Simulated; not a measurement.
# Dielectric function and optical constants of Ba2HN

What colour and refractive index does Ba2HN have at this level of theory?

Method: DFT, PBE, plane-wave PAW, default files, scalar-relativistic, independent-particle optical response without local fields.

## Step 1: The structure

The structure is trigonal, space group R-3m (No. 166). The conventional cell has a = 4.026 Å, b = 4.026 Å, c = 20.493 Å, α = 90.00°, β = 90.00°, γ = 120.00°. Nearest to Ba lie 3 N at 2.77 Å and 3 H at 3.01 Å. Nearest to N lie 6 Ba at 2.77 Å. H has 6 Ba at 3.01 Å nearest. Farther neighbours and most contacts between anions are not listed.

## Step 2: Ground state and bands

First the ground state: is it a metal or has it a gap?

This step: DFT, PBE, plane-wave PAW, default files, scalar-relativistic, ground state.

input.yaml reads:

```yaml
crystal:
  lattice:
    - [2.013, 1.1622060919, 6.831]
    - [-2.013, 1.1622060919, 6.831]
    - [0.0, -2.3244121838, 6.831]
  atoms:
    - { symbol: Ba, position: [0.75996, 0.75996, 0.75996] }
    - { symbol: Ba, position: [0.24004, 0.24004, 0.24004] }
    - { symbol: "N", position: [0.5, 0.5, 0.5] }
    - { symbol: H, position: [0.0, 0.0, 0.0] }
kpoints:
  mp_grid: { grid: [7, 7, 7] }
  band_path:
    path:
      - [[0.0, 0.0, 0.0], [0.5, 0.0, 0.0], [0.5, 0.18596441, -0.18596441]]
      - [[0.81403559, 0.5, 0.18596441], [0.5, 0.5, 0.5], [0.0, 0.0, 0.0], [0.3429822, 0.0, -0.3429822]]
      - [[0.6570178, 0.3429822, 0.0], [0.5, 0.5, 0.0], [0.6570178, 0.6570178, 0.18596441], [0.5, 0.5, 0.5]]
      - [[0.5, 0.0, 0.0], [0.81403559, 0.3429822, 0.3429822]]
    npoints: 6
scf:
  occupations: { method: fermi_dirac, width: 0.05 }
  n_extra_bands: 8
hamiltonian:
  xc: pbe
  pseudopotentials: { kind: paw }
output:
  forces: true
  stress: true
  populations: true
  write_bands: true
  write_density: true
  write_potential: true
  elf: true
  volumetric_format: npy
```

Run with:

```console
> dft run input.yaml --threads 4 --pin off --max-ram 8192MiB --backend cpu --events-out ev --progress --plain --runs-dir out
```

Numbers of over 12 decimals in the logs are rounded to 6 here.

The log of the run:

```text
basis.fft_grid_basis auto: the FFT boxes are laid along the combinations [[1, -1, 0], [0, 1, 0], [0, -1, 1]] of the cell's own vectors, 4.026, 7.216 and 4.026 Å long. The dense box has 27×50×27 points. Along the cell's own vectors, as sized, it would have 50×50×50, 3.43 times as many. Of the 12 symmetry operations that the crystal satisfies within crystal.symmetry.tolerance (time reversal apart; of a slab, those that [...]
scf.n_extra_bands = 8 over 13 filled bands (N_el = 26.0): the run solves 21 bands
Engine: dft, aarch64-unknown-linux-gnu
Pseudopotentials: kind: paw
Pseudopotential: Ba, paw, valence charge 10, recommended cutoff 420 eV (normal), Ba.paw
Pseudopotential: N, paw, valence charge 5, recommended cutoff 420 eV (normal), N.paw
Pseudopotential: H, paw, valence charge 1, recommended cutoff 420 eV (normal), H.paw
Functional definition: PBE
  parameter kappa = 0.804
  parameter beta = 0.066725
  exchange = pbe_x(kappa = kappa, mu = beta*pi^2/3)
  correlation = pbe_c(beta = beta)
Crystal: 4 atoms, lattice volume = 95.888 Å³
Basis set: ecut = 420 eV, 1895 PW (Γ), FFT grids on a1−a2, a2, −a2+a3, exchange–correlation on 54×100×54 points (8 copies of the dense FFT grid, shifted against one another)
Bands: 21, of which v1, the nominal top of the filled ones, is band 13 counted from 1 (12 counted from 0)
Symmetry: 12 space group operations
Space group: R-3m (ITA 166), of the structure as read, at distance tolerance 4.6e-5 Å
k-points: 44 of 343
Non-local potential: Ba, projectors of the file, l = 0: 3, l = 1: 2, l = 2: 2, l = 3: 2
Non-local potential: N, projectors of the file, l = 0: 2, l = 1: 2, l = 2: 1
Non-local potential: H, projectors of the file, l = 0: 2, l = 1: 1
PAW form: soft (Blöchl's): semilocal exchange-correlation on the pseudo side does not see the compensation charge
PAW one-centre angular grid: Ba, 194 points (default); XC on 64 Gauss nodes
PAW one-centre angular grid: N, 110 points (default); XC on 64 Gauss nodes
PAW one-centre angular grid: H, 110 points (default); XC on 64 Gauss nodes
Initial density: superposition of atomic densities (neutral atoms: chi_scale 0, normalization atom), corrected by the library's trained network
Initial wavefunctions: pseudopotential atomic-orbital guess
Functional: x = pbe(κ = 0.804, μ = 0.219515), c = pbe(β = 0.066725)
SCF iter   1: F=—  HF=-12300.989061 eV  |F-HF|=—  |Δ(HF+E_count)|=         —  Δρ=1.59e-3  dr2=2.65e-3  ethr=1.77e-3  ⟨swp⟩=7.4  Hψ=5816  notcnv=0  defer=23
preconditioner: auto → Resta (q_TF=auto, 2.195 Å⁻¹)  ε∞=3.1  [insulator: Δε(μ)=1.212 eV  Ē_g=12.262 eV  σ=0.050 eV  W_gap=1.00  n_scr=22 (ndim 8)  ℏωp=17.8 eV  f_vac=0.000  D(μ)=0.00/eV (n_scr^D=0)  ε∞_Penn≈3.1]
SCF iter   2: F=—  HF=-12300.989690 eV  |F-HF|=—  |Δ(HF+E_count)|=   6.28e-4  Δρ=7.58e-4  dr2=1.10e-3  ethr=1.02e-5  ⟨swp⟩=2.0  Hψ=1633  notcnv=0  defer=44
SCF iter   3: F=—  HF=-12300.989710 eV  |F-HF|=—  |Δ(HF+E_count)|=   2.08e-5  Δρ=3.99e-4  dr2=2.57e-4  ethr=4.23e-6  ⟨swp⟩=2.2  Hψ=941  notcnv=0  defer=44
SCF iter   4: F=—  HF=-12300.989828 eV  |F-HF|=—  |Δ(HF+E_count)|=   1.18e-4  Δρ=1.12e-4  dr2=2.03e-5  ethr=9.90e-7  ⟨swp⟩=2.1  Hψ=1244  notcnv=0  defer=44
SCF iter   5: F=—  HF=-12300.989840 eV  |F-HF|=—  |Δ(HF+E_count)|=   1.20e-5  Δρ=2.55e-5  dr2=1.53e-6  ethr=7.81e-8  ⟨swp⟩=3.0  Hψ=1421  notcnv=0  defer=44
SCF iter   6: F=—  HF=-12300.989840 eV  |F-HF|=—  |Δ(HF+E_count)|=   1.90e-7  Δρ=7.82e-6  dr2=1.57e-7  ethr=5.88e-9  ⟨swp⟩=2.7  Hψ=1455  notcnv=0  defer=44
SCF iter   7: F=-12300.989840 eV  HF=-12300.989840 eV  |F-HF|=1.47e-8  |Δ(HF+E_count)|=   1.05e-8  Δρ=2.36e-6  dr2=1.91e-8  ethr=3.85e-10  ⟨swp⟩=13.0  Hψ=6917  notcnv=0
SCF 1 converged in 7 iterations: F = -12300.989840 eV  dr2 = 1.91e-8
  greatest PAW one-centre occupation: 0.956 electrons in one spin orbital (limit 2), on the Ba atom at site 1 (counted from 0), in its partial waves of l = 0
NSCF: frozen V_eff on 58 k-points
SCF converged after 7 iterations
Free energy (F): -12300.989840 eV
Harris-Foulkes:  -12300.989840 eV  (|F-HF|=1.47e-8)
Internal energy: -12300.989839 eV  (E = F + TS)
E sigma→0 (E₀):  -12300.989839 eV
Entropy (-TS):   -0.000001 eV (-0.000 meV/atom)
Fermi energy:    8.381886 eV
--- Per-component energies (eV) ---
  E_band       = -79.854408
  E_kinetic    = 479.436973
  E_local      = -901.943889  (includes V_loc(G=0)·N_el)
  E_nonlocal   = 161.512296
  E_hartree    = 316.291002
  E_xc         = -406.641421
  E_vxc        = -361.123985  (∫ρ·V_xc dr)
  E_paw        = -10578.728722  (= ΣΔE_a)
  E_vpaw       = -90.314003  (= ΣTr[D̂ρ^β])
  E_aug_tail   = -0.001006  (compensation charges beyond the density's cutoff)
  E_ewald      = -1370.915073
  E_smearing   = -0.000001  (= −TS)
  E_closure    = -0.000000  (closes the sum)
  Σ components = -12300.989840   (vs F -12300.989840, Δ=0.00e0)
--- Forces (eV/Å), atoms counted from 1 ---
  atom   1  Ba     0.00000000    -0.00000000     0.06890552
  atom   2  Ba     0.00000000     0.00000000    -0.06890552
  atom   3  N      0.00000000    -0.00000000    -0.00000000
  atom   4  H     -0.00000000    -0.00000000    -0.00000000
  max |Σ_I F_I| component: 2.63e-29 eV/Å
--- Stress (GPa, compression-positive) ---
        0.076770       0.000000       0.000000
        0.000000       0.076770       0.000000
        0.000000       0.000000       0.404562
  P = ⅓ Tr σ = 0.1860 GPa (1.860 kbar)
--- Band table (eV; the first three rows and the last of 44) ---
  k-point 0: bands = [... 9 lower, 4.8536, 6.2972, 7.1277, 7.1277, 10.9341, 11.0723, 11.3566, 11.3566, ... 4 higher]
  k-point 1: bands = [... 9 lower, 4.8515, 6.5991, 7.2174, 7.3308, 10.3776, 10.9069, 11.2454, 11.5607, ... 4 higher]
  k-point 2: bands = [... 9 lower, 5.0711, 7.0329, 7.3713, 7.3726, 9.7366, 10.4550, 11.1576, 12.0264, ... 4 higher]
  k-point 43: bands = [... 9 lower, 4.9417, 6.9216, 7.1052, 7.2256, 9.9241, 10.1887, 11.3608, 11.8663, ... 4 higher]
--- Löwdin populations: 4 sites ---
  site symbol       q [e]
     0     Ba      8.4360
     1     Ba      8.4360
     2      N      6.6902
     3      H      1.6370
  spilling = 0.030800 (of n_electrons = 26.000000)
```

The job ended after 2.7 s (4 threads of Arm Neoverse V2, shared host; peak memory 0.41 GiB; 8.5 s of CPU time).

Reading the cycles: dr2 is the Hartree energy of the density residual (eV), the measure of convergence; HF is the Harris–Foulkes estimate of the energy, which meets the free energy F at convergence.

This step gave:

| Item | Value |
| --- | --- |
| free energy | -12300.9898 eV |
| Fermi energy | 8.382 eV |
| gap by band count | 1.210 eV |
| electrons | 26 |
| symmetry operations | 12 |
| pressure | 0.1860 GPa |
| volume | 95.89 Å³ |
| gap on the path | 1.083 eV |
| least direct gap on the path | 1.365 eV |

There is a gap, 1.08 eV on the path, so no carriers' term is needed. The cell is left with a pressure of 0.2 GPa and forces up to 0.07 eV/Å, as it stands unrelaxed at this level.

Electronic bands along the path, in eV, zero at the Fermi level; v1 is the highest filled band, c1 the lowest empty one:

| point | v4 | v3 | v2 | v1 | c1 | c2 | c3 | c4 |
| --- | --- | --- | --- | --- | --- | --- | --- | --- |
| Γ | -3.53 | -2.08 | -1.25 | -1.25 | 2.55 | 2.69 | 2.98 | 2.98 |
| halfway | -3.38 | -1.43 | -1.04 | -1.00 | 1.51 | 2.11 | 2.78 | 3.52 |
| L | -3.16 | -1.34 | -0.92 | -0.59 | 0.81 | 1.95 | 2.60 | 3.77 |
| halfway | -3.04 | -1.19 | -1.02 | -0.67 | 1.25 | 1.98 | 2.15 | 3.72 |
| B1 | -3.11 | -1.05 | -0.88 | -0.74 | 1.32 | 1.65 | 2.79 | 2.99 |
| jump to B | -3.11 | -1.05 | -0.88 | -0.74 | 1.32 | 1.65 | 2.79 | 2.99 |
| halfway | -3.31 | -1.25 | -1.22 | -0.87 | 1.19 | 1.72 | 2.67 | 3.46 |
| Z | -3.60 | -1.50 | -1.23 | -1.23 | 1.10 | 2.77 | 3.11 | 3.11 |
| halfway | -3.57 | -1.82 | -1.24 | -1.24 | 1.70 | 2.81 | 3.06 | 3.06 |
| Γ | -3.53 | -2.08 | -1.25 | -1.25 | 2.55 | 2.69 | 2.98 | 2.98 |
| halfway | -3.29 | -1.29 | -1.02 | -0.96 | 1.65 | 1.79 | 2.50 | 3.39 |
| X | -3.09 | -1.07 | -0.84 | -0.80 | 1.32 | 1.72 | 2.77 | 2.97 |
| jump to Q | -3.09 | -1.07 | -0.84 | -0.80 | 1.32 | 1.72 | 2.77 | 2.97 |
| halfway | -3.09 | -1.50 | -0.84 | -0.81 | 0.80 | 1.81 | 3.19 | 3.34 |
| F | -2.98 | -1.80 | -1.01 | -0.88 | 0.50 | 1.96 | 3.40 | 4.15 |
| halfway | -3.00 | -1.78 | -1.00 | -0.85 | 0.53 | 1.92 | 3.36 | 4.16 |
| P1 | -3.04 | -1.71 | -0.99 | -0.77 | 0.59 | 1.84 | 3.25 | 4.18 |
| halfway | -3.32 | -1.43 | -1.11 | -1.08 | 1.15 | 1.94 | 2.75 | 3.90 |
| Z | -3.60 | -1.50 | -1.23 | -1.23 | 1.10 | 2.77 | 3.11 | 3.11 |
| jump to L | -3.16 | -1.34 | -0.92 | -0.59 | 0.81 | 1.95 | 2.60 | 3.77 |
| halfway | -3.12 | -1.48 | -0.94 | -0.65 | 0.76 | 1.80 | 2.89 | 4.12 |
| P | -3.04 | -1.71 | -0.99 | -0.77 | 0.59 | 1.84 | 3.25 | 4.18 |

ELF in the ac plane of the conventional cell at fractional y = 0.000, with atoms of Ba and N and H within 0.2 Å of it. It is the smooth field of the valence electrons, not physical close to the nuclei.

Ten even steps from '_' (0.02) to '@' (0.99), each cell a mean:
```
@@@@%%++::________..--**%%@@
--::..__::--==++==::..__..::
________..----==--::..______
______....::----::::..______
****++--..::====--::::--++**
..--##%%==..______::**%%**::
**####**--..______..++####**
::::......::====--..__..::::
__________....::....________
________..--++++==--..______
**++--....--++++==--..::==++
++####**--..____..::==####**
**####++::..........--**##**
==--::..::==****++--....::==
________..::--==--::________
________....::::::..________
==--::......----::....::--==
++**%%##==..______::**%%##++
::==####==........::++##**--
++++--::..--==++==::..::==++
________..::::::::....______
________::--======--..______
==--::__..::--==--::....::==
@@@@@@**--________..==%%@@@@
```

Electrostatic potential energy in the ac plane of the conventional cell at fractional y = 0.000, with atoms of Ba and N and H within 0.2 Å of it. With pseudopotentials it is smooth inside the atoms' cores, unlike the true potential.

Values in eV, 24 rows by 14 columns, each cell a mean:
```
 -2   5  10  11  10   9   8   8   8   9  10  11   9   2
 10  10   9   8   6   4   2   2   3   5   7   9   9  10
  9   9   9   8   6   4   1   1   2   5   7   8   9   9
  8   9   9  10  10  10  10  10  10  10  10  10   9   9
-13 -10  -4   3   8  10  11  11  11  10   6   0  -7 -11
-32 -32 -27 -15   0   7   9   9   8   5  -5 -21 -30 -32
-24 -21 -14  -4   4   7   9   9   8   6   1  -8 -18 -23
  5   6   7   8   9  10  11  11  10  10   9   8   6   5
  9   9   9   9   9   9   9   9   9   9   9   9   9   9
 10  10   9   8   6   4   3   2   3   5   7   8   9  10
 11  11  11   9   6   3   1   0   2   5   8  10  11  11
-24 -18   0  11  11   9   8   8   8  10  11   8  -8 -22
-16 -10   4  11  10   8   7   6   7   9  11   9  -2 -14
 11  11  10   8   6   3   0  -1   1   4   7   9  11  11
 10   9   9   8   7   5   4   4   5   6   7   8   9  10
  9   9   9  10  10  10  10  10  10  10  10  10   9   9
  2   3   5   7   9  10  10  10  10   9   8   6   4   2
-28 -26 -20  -8   3   7   9   9   8   6  -1 -13 -23 -28
-32 -31 -25 -12   1   7   9  10   9   5  -4 -19 -28 -31
 -6  -3   1   6   9  11  11  11  11  10   8   4  -1  -5
  9   9   9  10   9   9   9   8   9   9  10  10   9   9
  9   9   8   7   5   3   0  -1   1   4   6   8   9   9
 10  10  10   8   7   5   4   3   4   6   8   9  10  10
-11   1  10  11  10   9   9   9   9  10  10  11   8  -5
```

(Continued in part 2 of 2.)

[Logs are printed without paths, hosts, clocks, repeated set-up lines and the standing remarks that a program may print on its own settings, such as how far it seeks lower states.]

[Hosts, paths, dates, database ids (printed as entryN), source tags and the programs' standing remarks are cut or masked in the printed files.]
